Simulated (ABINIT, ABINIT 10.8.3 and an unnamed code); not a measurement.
# Excitons of CdS (Hawleyite) on ever denser meshes

How far does the k mesh set the exciton binding of CdS (Hawleyite)?

Main program and level: ABINIT 10.8.3 and the unnamed code; PBE and many-body steps on it, plane waves.

## 1. Starting point

It takes space group F-43m (No. 216, cubic). The conventional cell has a = 5.833 Å, b = 5.833 Å, c = 5.833 Å, α = 90.00°, β = 90.00°, γ = 90.00°. Nearest to Cd lie 4 S at 2.53 Å. S has 4 Cd at 2.53 Å nearest. Farther neighbours and most contacts between anions are not listed.

The cell and positions come from the Crystallography Open Database and are kept as given unless a step says otherwise.

## 2. Empty states on the mesh, 4×4×4 mesh, 119 bands

This step: ABINIT 10.8.3; DFT, PBE, plane waves, norm-conserving pseudopotentials.

The sums over transitions need many empty states on a uniform mesh; this step solves for them.

The input, run.abi:

```
acell 3*1.0 Angstrom
rprim 
  -0.000000000000 2.916500000000 2.916500000000
  2.916500000000 -0.000000000000 2.916500000000
  2.916500000000 2.916500000000 -0.000000000000
ntypat 2
znucl 48 16
natom 2
typat 1 2
xred 
  0.000000000000 0.000000000000 0.000000000000
  0.250000000000 0.250000000000 0.250000000000
pp_dirpath "pseudos"
pseudos "Cd.upf, S.upf"
ecut 47
ngkpt 4 4 4
nshiftk 1
shiftk 0 0 0
kptopt 1
chksymbreak 0
iscf -2
irdden 1
istwfk *1
nband 119
nbdbuf 10
tolwfr 1e-09
nstep 60
prtvol 0
indata_prefix "in"
outdata_prefix "out"
tmpdata_prefix "tmp"
```

Run with:

```console
> OMP_NUM_THREADS=1 mpirun -n 8 abinit run.abi > log
```

Numbers of over 12 decimals in the logs are rounded to 6 here.

What it wrote:

```text
.Version 10.8.3 of ABINIT. v10.8.2 released Aug 2026.

 Symmetries : space group F-4 3 m (#216); Bravais cF (face-center cubic)
[... echo of the input left out ...]
== DATASET  1 ==================================================================
-   mpi_nproc: 8, omp_nthreads: 1 (-1 if OMP is not activated)

--- !DatasetInfo
iteration_state: {dtset: 1, }
dimensions: {natom: 2, nkpt: 8, mband: 119, nsppol: 1, nspinor: 1, nspden: 1, mpw: 5180, }
cutoff_energies: {ecut:  47.0, pawecutdg:  -1.0, }
[...]
3.07155    3.08592    3.08592    3.08592    3.08905    3.08905    3.08905    3.14777
   3.14777    3.14777    3.16517    3.16517    3.17503    3.21127    3.23749    3.23749
   3.23749    3.24040    3.24040    3.25147    3.25147    3.25147    3.31331
 prteigrs : prtvol=0 or 1, do not print more k-points.

== END DATASET(S) ==============================================================
================================================================================

 -outvars: echo values of variables after computation  --------
            nband         119
             nkpt           8
          spgroup         216
 [... the other variables as echoed above ...]

 Calculation completed.
```

It took 21 s on 8 MPI ranks of Intel Xeon 6975P-C (Granite Rapids), shared host; peak memory 0.74 GiB.

Numbers from this step:

```
gap                                                           : 1.145 eV
k of the valence top                                          : 0, 0, 0
k of the conduction bottom                                    : 0, 0, 0
least direct gap                                              : 1.145 eV
k points computed                                             : 8
lowest point of the top converged band, above the valence top : 82.0309 eV
```

On this mesh the gap is 1.145 eV.

The density comes from a self-consistent run that is not shown.

## 3. Screening, 4×4×4 mesh, 109 bands, screening to 149.7 eV

The RPA dielectric matrix is built and inverted for each q.

This step: RPA screening on PBE, plane waves, norm-conserving pseudopotentials.

run.abi: that of step 2 with these lines changed.

```diff
@@ -20,10 +20,11 @@
 chksymbreak 0
-iscf -2
-irdden 1
 istwfk *1
-nband 119
-nbdbuf 10
-tolwfr 1e-09
-nstep 60
-prtvol 0
+occopt 1
+irdwfk 1
+optdriver 3
+nband 109
+ecuteps 5.5
+inclvkb 2
+awtr 1
+symchi 1
 indata_prefix "in"
```

What it wrote:

```text
.Version 10.8.3 of ABINIT. v10.8.2 released Aug 2026.

 Symmetries : space group F-4 3 m (#216); Bravais cF (face-center cubic)
[... echo of the input left out ...]
== DATASET  1 ==================================================================
-   mpi_nproc: 8, omp_nthreads: 1 (-1 if OMP is not activated)

--- !DatasetInfo
iteration_state: {dtset: 1, }
dimensions: {natom: 2, nkpt: 8, mband: 109, nsppol: 1, nspinor: 1, nspden: 1, mpw: 5180, }
cutoff_energies: {ecut:  47.0, pawecutdg:  -1.0, }
[...]
--------------------------------------------------------------------------------
[... chi0 elements left out ...]
 For q-point:  0.000010 0.000020 0.000030
  dielectric constant =  11.0747
  dielectric constant without local fields =  11.7761

  Average fulfillment of the sum rule on Im[epsilon] for q-point    1 :     64.56  [%]
[... wings left out ...]
  q-point number  2        q = ( 0.250000, 0.000000, 0.000000) [r.l.u.]
--------------------------------------------------------------------------------
[... chi0 elements left out ...]
  Average fulfillment of the sum rule on Im[epsilon] for q-point    2 :     76.70  [%]

 [... 6 further q-points ...]
```

The job ended after 20 s (8 MPI ranks; peak memory 2.1 GiB).

Numbers from this step:

```
ε∞ with local fields, on this mesh, along the program's q direction : 11.07
the same without local fields                                       : 11.78
plasma frequency                                                    : 26.88 eV
plane waves in the screening matrix                                 : 181
```

Local fields lower ε∞ by 6 %. On a Γ-centred mesh this coarse the value itself is usually too large, while a short band sum pulls it down.

## 4. Self-energy, 4×4×4 mesh, 109 bands, screening to 149.7 eV

The self-energy is evaluated for the states that the input lists, and the levels follow from it, in one-shot runs by the linearised quasiparticle equation.

This step: G0W0 on PBE, plane waves, norm-conserving pseudopotentials.

run.abi: that of step 3 with these lines changed.

```diff
@@ -23,8 +23,15 @@
 irdwfk 1
-optdriver 3
+optdriver 4
 nband 109
+gwcalctyp 0
+ecutsigx 47
+symsigma 1
+nkptgw 1
+kptgw 
+  0.0000000000 0.0000000000 0.0000000000
+bdgw 
+  11 17
 ecuteps 5.5
-inclvkb 2
-awtr 1
-symchi 1
+irdscr 1
+ppmodel 1
 indata_prefix "in"
```

What it wrote:

```text
.Version 10.8.3 of ABINIT. v10.8.2 released Aug 2026.

 Symmetries : space group F-4 3 m (#216); Bravais cF (face-center cubic)
[... echo of the input left out ...]
== DATASET  1 ==================================================================
-   mpi_nproc: 8, omp_nthreads: 1 (-1 if OMP is not activated)

--- !DatasetInfo
iteration_state: {dtset: 1, }
dimensions: {natom: 2, nkpt: 8, mband: 109, nsppol: 1, nspinor: 1, nspden: 1, mpw: 5180, }
cutoff_energies: {ecut:  47.0, pawecutdg:  -1.0, }
[...]
15  10.897 -10.642  -5.801  -4.283   0.810  -0.234 -10.190   0.452  11.349
       16  10.897 -10.642  -5.801  -4.283   0.810  -0.234 -10.190   0.452  11.349
       17  10.897 -10.642  -5.801  -4.283   0.810  -0.234 -10.190   0.452  11.349

== END DATASET(S) ==============================================================
================================================================================

 -outvars: echo values of variables after computation  --------
           etotal      0.0000000000E+00
            nband         109
             nkpt           8
          spgroup         216
 [... the other variables as echoed above ...]

 Calculation completed.
```

It took 3.7 s on 8 MPI ranks; peak memory 1.4 GiB; 27 s of CPU time.

Numbers from this step:

- G0W0 gap on the points computed: 2.071 eV
- starting gap on the mesh: 1.145 eV
- k of the valence top: 0, 0, 0
- k of the conduction bottom: 0, 0, 0
- least direct G0W0 gap on the computed points: 2.071 eV

The gap on the mesh goes from 1.14 eV to 2.07 eV, a correction of +0.93 eV.

The gap opens by 0.926 eV; the next steps shift the empty bands rigidly by 0.926 eV.

## 5. Excitons

Light makes an electron and a hole together. The Bethe-Salpeter equation adds their screened attraction and their exchange, in a window of bands around the gap.

This step: Bethe-Salpeter equation on PBE with a scissors shift, plane waves, norm-conserving pseudopotentials.

run.abi: that of step 4 with these lines changed.

```diff
@@ -23,15 +23,17 @@
 irdwfk 1
-optdriver 4
-nband 109
-gwcalctyp 0
-ecutsigx 47
-symsigma 1
-nkptgw 1
-kptgw 
-  0.0000000000 0.0000000000 0.0000000000
-bdgw 
-  11 17
-ecuteps 5.5
+optdriver 99
+bs_calctype 1
+mbpt_sciss 0.926 eV
+bs_loband 11
+nband 15
+bs_exchange_term 1
+bs_coulomb_term 11
+bs_coupling 0
+bs_algorithm 1
+bs_freq_mesh 0 8 0.05 eV
+zcut 0.15 eV
+ecuteps 4
+ecutwfn 23.5
+inclvkb 2
 irdscr 1
-ppmodel 1
 indata_prefix "in"
```

What it wrote:

```text
.Version 10.8.3 of ABINIT. v10.8.2 released Aug 2026.

 Symmetries : space group F-4 3 m (#216); Bravais cF (face-center cubic)
[... echo of the input left out ...]
== DATASET  1 ==================================================================
-   mpi_nproc: 8, omp_nthreads: 1 (-1 if OMP is not activated)

--- !DatasetInfo
iteration_state: {dtset: 1, }
dimensions: {natom: 2, nkpt: 8, mband: 15, nsppol: 1, nspinor: 1, nspden: 1, mpw: 1837, }
cutoff_energies: {ecut:  23.5, pawecutdg:  -1.0, }
electrons: {nelect:   2.60000000E+01, charge:   0.00000000E+00, occopt:   1.00000000E+00, tsmear:   1.00000000E-02, }

 Exciton: Calculation of dielectric properties by solving the Bethe-Salpeter equation
 in frequency domain and reciprocal space on a transitions basis set.
 Based on a program developed by L. Reining, V. Olevano, F. Sottile,
 S. Albrecht, and G. Onida. Incorporated in ABINIT by M. Giantomassi.

.Using double precision arithmetic ; gwpc =  8

[... cell and pseudopotentials left out ...]
--------------------------------------------------------------------------------

 ==== K-mesh for the wavefunctions ====
 Number of points in the irreducible wedge :     8
[... list of points left out ...]
 Together with 24 symmetry operations and time-reversal symmetry
 yields    64 points in the full Brillouin Zone.

 ==== Q-mesh for the screening function ====
 Number of points in the irreducible wedge :     8
[... list of points left out ...]
 Together with 24 symmetry operations and time-reversal symmetry
 yields    64 points in the full Brillouin Zone.

 vcoul_init : cutoff-mode = AUXILIARY_FUNCTION
 q-points for optical limit:   1
     1)      0.000010    0.000020    0.000030
 setmesh: FFT mesh size selected  =    24x   24x   24
          total number of points  =        13824

 ==== Fundamental parameters for the solution of the Bethe-Salpeter equation: ====
 Algorithm: Direct diagonalization.
 Dimension of the v, W matrices,  npweps  = 137
 Cutoff for the wavefunctions,    npwwfn  = 1837
 Number of k-points in the IBZ,   nkibz   = 8
 Highest empty band included,     nband   = 15
 === Spin UP ===
 Number of resonant transitions          384
 Lowest occupied state                   11
 Highest occupied state                  13
 Lowest unoccupied state                 14
 Highest unoccupied state                15
 Minimum frequency [eV]           Emin    =   0.00
 Maximum frequency [eV]           Emax    =   8.00
 Frequency step [eV]              dE      =   0.05
 Lorentzian broadening [eV]       eta     =   0.15
 RPA L0 with KS energies and KS wavefunctions
 Scissors operator energy [eV] =          0.93
 Local fields effects (v term) included
 Excitonic effects (W term) included
 Full W_GG' included
 W is read from an external SCR file
 Resonant-only calculation (Hermitian case)

 Calculating epsilon_Macro(q-->0,w), along the following directions:
 q = (  1.012862  0.000000  0.000000) [r.l.u.]
 q = (  0.000000  1.012862  0.000000) [r.l.u.]
 q = (  0.000000  0.000000  1.012862) [r.l.u.]
 q = (  0.000000  0.877164  0.877164) [r.l.u.]
 q = (  0.877164  0.000000  0.877164) [r.l.u.]
 q = (  0.877164  0.877164  0.000000) [r.l.u.]
 Number of electrons calculated from density =   25.9800; Expected =   26.0000
 average of density, n =  0.077594
 r_s =    1.4544
 omega_plasma =   26.8701 [eV]

. Writing resonant excitonic Hamiltonian on file out_BSR; file size=   0.00 [Gb].
 Direct diagonalization of the resonant excitonic Hamiltonian, Matrix size= 384
. Using LAPACK sequential version.
 Excitonic eigenvalues in eV up to n=   32
   1.82577   1.82764   1.83066   3.74815   3.75611   3.75639   3.85370   3.85590
   3.85626   3.87135   3.87155   3.87616   3.87737   3.87806   3.88004   3.88034
   3.89485   3.89559   3.89641   4.44592   4.44748   4.44803   4.45282   4.45349
   4.45566   4.45890   4.45942   5.26191   5.26323   5.26403   5.29688   5.29750

 First excitonic eigenvalue=    1.83 [eV]
 Last  excitonic eigenvalue=   12.10 [eV]

 GW  direct gap       2.07  0.00 [eV]
 EXC direct gap       1.83  0.00 [eV]
 EXC binding energy   0.24  0.00 [eV]

 Excitonic eigenvalues up to the GW energy gap [eV]
  1 (  1.83  0.00)
  2 (  1.83  0.00)
  3 (  1.83  0.00)

 Macroscopic dielectric function:
 omega [eV] <KS_RPA_nlf>  <GW_RPA_nlf>  <BSE>
   0.0000  10.3920   0.0000   7.4334   0.0000   8.5104   0.0000
   0.0500  10.4014   0.0604   7.4353   0.0117   8.5135   0.0192
   0.1000  10.4298   0.1221   7.4410   0.0235   8.5229   0.0386
   0.1500  10.4777   0.1863   7.4507   0.0354   8.5387   0.0583
   0.2000  10.5460   0.2546   7.4642   0.0475   8.5609   0.0784
   0.2500  10.6361   0.3286   7.4818   0.0600   8.5897   0.0992
   0.3000  10.7497   0.4104   7.5035   0.0728   8.6254   0.1208
   0.3500  10.8891   0.5025   7.5294   0.0861   8.6683   0.1435
   0.4000  11.0575   0.6082   7.5598   0.0999   8.7187   0.1674
   0.4500  11.2586   0.7316   7.5947   0.1144   8.7770   0.1928

 Writing KS-RPA macroscopic dielectric function without local fields to file: out_RPA_NLF_MDF
 Writing GW-RPA macroscopic dielectric function without local fields to file: out_GW_NLF_MDF
 Writing EXC Macroscopic dielectric function to file: out_EXC_MDF

== END DATASET(S) ==============================================================
================================================================================

 -outvars: echo values of variables after computation  --------
           etotal      0.0000000000E+00
            nband          15
             nkpt           8
          spgroup         216
 [... the other variables as echoed above ...]

 Calculation completed.
```

Wall time 5 s (8 MPI ranks); peak memory 0.69 GiB.

Numbers from this step:

| Property | Result |
| --- | --- |
| direct gap of the transition levels | 2.071 eV |
| transitions in the window | 384 |
| first strong exciton (over a fiftieth of the strongest listed) | 1.826 eV |
| lowest state | 1.826 eV |
| binding of the lowest state below the direct gap | 0.2452 eV |
| Coulomb term of one mesh cell | 0.2512 eV |

The binding is 0.98 times the screened Coulomb term of one mesh cell (0.25 eV), so it is not shown settled.

The lowest state lies at 1.826 eV, 0.245 eV under the direct gap.

Lines within 3 meV are set at the lowest of them, and the highest group, which the list may cut short, is left out. Lines of the exciton spectrum (strongest = 100):

```csv
position (eV),lines merged,"oscillator strength, relative"
1.826,2,100
1.831,1,50
3.748,1,41
3.756,2,77
3.854,3,0.0
3.871,2,0.0
```

The ε₂ has structure finer than the step of the table below, so its rows give means over 0.25 eV, whole bins alone (the curve runs from 0 to 7.95 eV). Peaks (eV: height): BSE 1.850: 22.6, 3.750: 18.6, 4.450: 6.45, 6.200: 12.4; no electron-hole interaction 2.050: 19.2, 4.100: 14.6, 4.700: 7.52, 6.500: 18.1; Kohn-Sham, no shift 1.150: 19.5, 3.200: 14.3, 3.750: 7.53, 5.550: 18.3, 7.450: 6.26.

Mean over the three Cartesian directions of q; broadening 0.15 eV; transition window only. Limits: finite bands, cutoff and mesh; no spin-orbit coupling; coarse k mesh; exciton not shown settled in the k mesh. Table of ε₂ by photon energy; means over each step:

| photon energy (eV) | BSE | no electron-hole interaction | Kohn-Sham, no shift |
| --- | --- | --- | --- |
| 0.25 | 0.100 | 0.0605 | 0.339 |
| 0.50 | 0.223 | 0.131 | 0.919 |
| 0.75 | 0.406 | 0.226 | 2.63 |
| 1.00 | 0.742 | 0.377 | 10.9 |
| 1.25 | 1.55 | 0.663 | 13.1 |
| 1.50 | 4.51 | 1.36 | 3.37 |
| 1.75 | 16.9 | 4.00 | 1.35 |
| 2.00 | 11.3 | 14.6 | 0.870 |
| 2.25 | 3.00 | 9.19 | 0.808 |
| 2.50 | 1.43 | 2.47 | 1.05 |
| 2.75 | 1.07 | 1.18 | 2.06 |
| 3.00 | 1.18 | 0.859 | 7.10 |
| 3.25 | 1.97 | 0.876 | 11.1 |
| 3.50 | 5.79 | 1.25 | 4.83 |
| 3.75 | 15.3 | 2.81 | 6.47 |
| 4.00 | 6.47 | 10.0 | 3.12 |
| 4.25 | 4.13 | 8.69 | 1.91 |
| 4.50 | 5.23 | 4.99 | 3.33 |
| 4.75 | 2.24 | 6.01 | 4.21 |
| 5.00 | 2.14 | 2.41 | 7.16 |
| 5.25 | 4.09 | 2.06 | 7.90 |
| 5.50 | 4.47 | 3.94 | 15.2 |
| 5.75 | 7.39 | 4.53 | 11.2 |
| 6.00 | 8.48 | 7.81 | 5.76 |
| 6.25 | 10.9 | 9.19 | 4.20 |
| 6.50 | 6.11 | 15.8 | 3.09 |
| 6.75 | 3.76 | 9.28 | 3.70 |
| 7.00 | 2.93 | 4.90 | 3.47 |
| 7.25 | 2.47 | 3.81 | 3.48 |
| 7.50 | 3.01 | 3.14 | 5.88 |
| 7.75 | 2.63 | 3.94 | 4.40 |

## 6. Triplet (no exchange term)

run.abi: that of step 5 with these lines changed.

```diff
@@ -28,3 +28,3 @@
 nband 15
-bs_exchange_term 1
+bs_exchange_term 0
 bs_coulomb_term 11
@@ -32,3 +32,3 @@
 bs_algorithm 1
-bs_freq_mesh 0 8 0.05 eV
+bs_freq_mesh 0 6 0.05 eV
 zcut 0.15 eV
```

What it wrote:

```text
.Version 10.8.3 of ABINIT. v10.8.2 released Aug 2026.

 Symmetries : space group F-4 3 m (#216); Bravais cF (face-center cubic)
[... echo of the input left out ...]
== DATASET  1 ==================================================================
-   mpi_nproc: 8, omp_nthreads: 1 (-1 if OMP is not activated)

--- !DatasetInfo
iteration_state: {dtset: 1, }
dimensions: {natom: 2, nkpt: 8, mband: 15, nsppol: 1, nspinor: 1, nspden: 1, mpw: 1837, }
cutoff_energies: {ecut:  23.5, pawecutdg:  -1.0, }
electrons: {nelect:   2.60000000E+01, charge:   0.00000000E+00, occopt:   1.00000000E+00, tsmear:   1.00000000E-02, }

 Exciton: Calculation of dielectric properties by solving the Bethe-Salpeter equation
 in frequency domain and reciprocal space on a transitions basis set.
 Based on a program developed by L. Reining, V. Olevano, F. Sottile,
 S. Albrecht, and G. Onida. Incorporated in ABINIT by M. Giantomassi.

.Using double precision arithmetic ; gwpc =  8

[... cell and pseudopotentials left out ...]
--------------------------------------------------------------------------------

 ==== K-mesh for the wavefunctions ====
 Number of points in the irreducible wedge :     8
[... list of points left out ...]
 Together with 24 symmetry operations and time-reversal symmetry
 yields    64 points in the full Brillouin Zone.

 ==== Q-mesh for the screening function ====
 Number of points in the irreducible wedge :     8
[... list of points left out ...]
 Together with 24 symmetry operations and time-reversal symmetry
 yields    64 points in the full Brillouin Zone.

 vcoul_init : cutoff-mode = AUXILIARY_FUNCTION
 q-points for optical limit:   1
     1)      0.000010    0.000020    0.000030
 setmesh: FFT mesh size selected  =    24x   24x   24
[...]
q = (  0.877164  0.877164  0.000000) [r.l.u.]
 Number of electrons calculated from density =   25.9800; Expected =   26.0000
 average of density, n =  0.077594
 r_s =    1.4544
 omega_plasma =   26.8701 [eV]

. Writing resonant excitonic Hamiltonian on file out_BSR; file size=   0.00 [Gb].
 Direct diagonalization of the resonant excitonic Hamiltonian, Matrix size= 384
. Using LAPACK sequential version.
 Excitonic eigenvalues in eV up to n=   32
   1.80509   1.80695   1.80999   3.69391   3.70492   3.70523   3.84383   3.84397
   3.85058   3.85361   3.85384   3.87528   3.87637   3.87708   3.87921   3.87949
   3.88651   3.88720   3.88812   4.43206   4.43356   4.43409   4.44848   4.44936
   4.45166   4.45321   4.45390   5.23347   5.23601   5.23702   5.25984   5.26080

 First excitonic eigenvalue=    1.81 [eV]
 Last  excitonic eigenvalue=   12.08 [eV]

 GW  direct gap       2.07  0.00 [eV]
 EXC direct gap       1.81  0.00 [eV]
 EXC binding energy   0.27  0.00 [eV]

 Excitonic eigenvalues up to the GW energy gap [eV]
  1 (  1.81  0.00)
  2 (  1.81  0.00)
  3 (  1.81  0.00)

 Macroscopic dielectric function:
 omega [eV] <KS_RPA_nlf>  <GW_RPA_nlf>  <BSE>
   0.0000  10.3920   0.0000   7.4334   0.0000   8.7183   0.0000
   0.0500  10.4014   0.0604   7.4353   0.0117   8.7215   0.0202
   0.1000  10.4298   0.1221   7.4410   0.0235   8.7314   0.0406
[...]
0.4000  11.0575   0.6082   7.5598   0.0999   8.9374   0.1764
   0.4500  11.2586   0.7316   7.5947   0.1144   8.9988   0.2033

 Writing KS-RPA macroscopic dielectric function without local fields to file: out_RPA_NLF_MDF
 Writing GW-RPA macroscopic dielectric function without local fields to file: out_GW_NLF_MDF
 Writing EXC Macroscopic dielectric function to file: out_EXC_MDF

== END DATASET(S) ==============================================================
================================================================================

 -outvars: echo values of variables after computation  --------
           etotal      0.0000000000E+00
            nband          15
             nkpt           8
          spgroup         216
 [... the other variables as echoed above ...]

 Calculation completed.
```

It took 5.6 s on 8 MPI ranks; peak memory 0.69 GiB; 43 s of CPU time.

The lowest triplet lies at 1.805 eV; without spin-orbit coupling triplets are dark, so no spectrum is read.

[end of part 1 of 3]

[Paths, hosts, dates, memory and timing lines, banners, echoed tables and standing remarks are left out of the program output.]

[Logs are printed without paths, hosts, clocks, repeated set-up lines and the standing remarks that a program may print on its own settings, such as how far it seeks lower states.]

[Runs of the session that timed out or met a known fault of the program may be left out.]

[Hosts, paths, dates, database ids (printed as entryN), source tags and the programs' standing remarks are cut or masked in the printed files.]

[G0W0 gaps are taken among the corrected bands and points alone; a level outside them can change the order at an edge.]

[Where the unnamed code stands beside ABINIT at settings called matched, ABINIT's density can come from a denser mesh and the files from another edition; pairs whose starting gaps differed by over 0.03 eV were left out, so agreement reads better than it is.]
